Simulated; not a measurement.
# Magnetic state of SrFeO3 from several starts, part 2 of 2

Does SrFeO3 prefer parallel or opposed moments?

Plane-wave spin-polarised DFT; first run at PBEsol with U = 4.5 eV on Fe d; each input names its own settings.

So far, largest site moment (μB): step 2 (order 1, typed as ferro +) 3.40; step 3 (run 2 (antiferro q=(1/2,1/2,1/2) +−)) 3.27; step 4 (start 3: antiferro q=(0,1/2,1/2) +−) 3.30.

**5. Start 4: antiferro q=(0,0,1/2) +−**

Level of this step: PBEsol with U = 4.5 eV on Fe d; plane-wave spin-polarised DFT, collinear, PAW, self-consistent single point; PAW set soft_1.

A self-consistent run from these starting moments shows which magnetic state they lead to.

To compare like with like, the orbital state of the lowest run so far is carried over.

The cell is doubled to 10 atoms to hold this order.

This run holds the same structure in another cell (b 7.658 → 3.829 Å, c 5.415 → 7.658 Å, α 45.0 → 90.0°).

The input, input.yaml:

```yaml
crystal:
  lattice:
    - [3.8288137933, 0.0, 0.0]
    - [0.0, 3.8288137933, 0.0]
    - [0.0, 0.0, 7.6576275866]
  atoms:
    - { symbol: Sr, position: [0.0, 0.0, 0.0] }
    - { symbol: Sr, position: [0.0, 0.0, 0.5] }
    - { symbol: Fe, position: [0.5, 0.5, 0.25], spin: 4.0 }
    - { symbol: Fe, position: [0.5, 0.5, 0.75], spin: -4.0 }
    - { symbol: O, position: [0.0, 0.5, 0.25] }
    - { symbol: O, position: [0.0, 0.5, 0.75] }
    - { symbol: O, position: [0.5, 0.0, 0.25] }
    - { symbol: O, position: [0.5, 0.0, 0.75] }
    - { symbol: O, position: [0.5, 0.5, 0.0] }
    - { symbol: O, position: [0.5, 0.5, 0.5] }
magnetization:
  spin_polarized: true
kpoints:
  mp_grid: { grid: [8, 8, 4] }
hamiltonian:
  xc: pbesol
  hubbard:
    occupation_matrices:
      a1_more:
        matrix:
          - [0.8827, 0.0, 0.0, 0.0, 0.0]
          - [0.0, 0.9975, 0.0, 0.0, 0.0]
          - [0.0, 0.0, 0.9975, 0.0, 0.0]
          - [0.0, 0.0, 0.0, 0.8827, 0.0]
          - [0.0, 0.0, 0.0, 0.0, 0.9975]
      a1_less:
        matrix:
          - [0.3204, 0.0, 0.0, 0.0, 0.0]
          - [0.0, 0.1849, 0.0, 0.0, 0.0]
          - [0.0, 0.0, 0.1849, 0.0, 0.0]
          - [0.0, 0.0, 0.0, 0.3204, 0.0]
          - [0.0, 0.0, 0.0, 0.0, 0.1849]
    sites:
      - { site: 2, l: d, u_eff: 4.5, starting_ns: [{ spin: up, occupation_matrix: a1_more }, { spin: down, occupation_matrix: a1_less }] }
      - { site: 3, l: d, u_eff: 4.5, starting_ns: [{ spin: up, occupation_matrix: a1_less }, { spin: down, occupation_matrix: a1_more }] }
    projectors: ortho-atomic
  pseudopotentials: { kind: paw, paw: { folder: soft_1 }, xc_functional: pbe }
scf:
  occupations: { method: fermi_dirac, width: 0.05 }
  lower_state_search: "off"
checkpoint:
  write: ground.run
  compress: false
  write_wavefunctions: false
  write_every: 100000
```

The run is started by

```sh
dft run input.yaml --threads 4 --pin off --max-ram 8192MiB --backend cpu --events-out ev --progress --plain --runs-dir out
```

Numbers of over 12 decimals in the logs are rounded to 6 here.

Output:

```text
[...]
Crystal: 10 atoms, lattice volume = 112.259 Å³
Basis set: ecut = 420 eV, 2153 PW (Γ)
Bands: 58, of which v1, the nominal top of the filled ones, is band 44 counted from 1 (43 counted from 0)
Symmetry: 16 space group operations
[...]
k-points: 45 of 256
[...]
Starting moments: Σ|m| = 8 μB on 2 of 10 sites
[...]
Free energy (F): -19246.819982 eV
[...]
Internal energy: -19246.802604 eV  (E = F + TS)
E sigma→0 (E₀):  -19246.811293 eV
Entropy (-TS):   -0.017378 eV (-1.738 meV/atom)
Fermi energy:    10.580357 eV
[...]
--- Specified on-site occupations, and those of the state reported ---
  electrons in the specified blocks: 11.9068 specified, 11.9486 found
[...]
Occupation matrices written to <dir>
[key lines of the parts left out:]
SCF converged after 16 iterations
Magnetization: 0.0000 μB (44.0000 up, 44.0000 down)
```

Wall time 8.1 s (4 threads of Intel Xeon Platinum 8259CL at 2.50GHz (Skylake/Cascade Lake), shared host); peak memory 0.81 GiB; 30 s of CPU time.

The run ends antiferromagnetic, with moments up to 3.34 μB, 16.3 meV an atom above the first run in free energy.

**6. Ranking**

Lowest of the starts tried; no proof of the ground state. Ranking, by row:

```
                 typed order        final state  order kept  energy over the lowest (meV an atom)  energy (meV a magnetic atom)  largest moment (μB)  net moment (μB a cell)  atoms
                     ferro +      ferromagnetic         yes                                     0                             0                3.397                   4.002      5
    antiferro q=(0,0,1/2) +-  antiferromagnetic         yes                                 16.34                         81.69                3.342                       0     10
  antiferro q=(0,1/2,1/2) +-  antiferromagnetic         yes                                 34.99                           175                3.305                       0     10
antiferro q=(1/2,1/2,1/2) +-  antiferromagnetic         yes                                 66.37                         331.9                3.269                       0     10
```

**7. Do the couplings give these energies?**

Couplings from a run on the lowest state (constrained moments), the nearest shells, then any above a tenth of the largest J:

```
 pair  distance (Å)  mean J (meV)  range within the shell (meV)
Fe–Fe          3.83          20.8                             0
Fe–Fe          5.41         -1.76                             0
Fe–Fe          6.63        0.0862                             0
Fe–Fe          7.66          2.45                             0
Fe–Fe          8.56        -0.217                             0
Fe–Fe          9.38        0.0149                             0
```

With E = −Σ J e·e over ordered pairs, summed pair by pair out to 10.83 Å, the orders cost (meV a magnetic atom):

```
                 typed order  self-consistent  from the couplings
                     ferro +              0.0                 0.0
    antiferro q=(0,0,1/2) +-             81.7                53.4
  antiferro q=(0,1/2,1/2) +-            175.0               131.8
antiferro q=(1/2,1/2,1/2) +-            331.9               240.5
```

**8. Outcome**

* lowest state found: ferromagnetic (typed ferro +)
* largest site moment in that state: 3.40 μB
* net moment a cell in that state: 4 μB
* next state: antiferromagnetic, 81.7 meV a magnetic atom higher

**Reading.** Of the runs that finished, the ferromagnetic state from the start «ferro +» lies lowest, with moments up to 3.40 μB, 82 meV a magnetic atom below the next, an antiferromagnetic state. The moments on Fe change by no more than 4 % between the orders, so they keep their size. The couplings rank the orders as the self-consistent runs do; the largest miss is 91.4 meV, on an order at 332 meV.

What this leaves open: Only free energies at a smearing of 0.05 eV are compared; with states at the Fermi level the differences shift at zero width. Only 4 distinct end states were reached, which is no proof of the ground state: further patterns and wavevectors are not in the ranking. Computed site moments are spin alone, inside a sphere; measured ones hold the orbital part as well. The cell is a computed entry of a database, at its computed volume; whether it is the phase that this substance takes at low temperature was not checked, so the results belong to this structure alone. This state has no gap, for one spin at least. Whether the real crystal is a metal was not checked: correlation or a distortion that this level or cell lacks can open a gap in such compounds, and a U can create order in a metal.

Computed beside measured:

```
        quantity  measured  PBEsol with U = 4.5 eV on Fe d
moment (Fe) (μB)      2.96                  3.40 (+14.8 %)
```

Measured values from arxiv:1207.0921 (2012).

How well it matches: The moment is off by +14.8 %. No cell relaxation is part of this session.

[Logs and program files are shortened in this print: banners, set-up blocks, solver, clock and traceback lines can be left out without a mark of their own.]

[Logs are printed without paths, hosts, clocks, repeated set-up lines and the standing remarks that a program may print on its own settings, such as how far it seeks lower states.]

[Hosts, paths, dates, database ids (printed as entryN), source tags and the programs' standing remarks are cut or masked in the printed files.]

[Where a cell is said to come from a database of computed structures, the database is the Materials Project.]
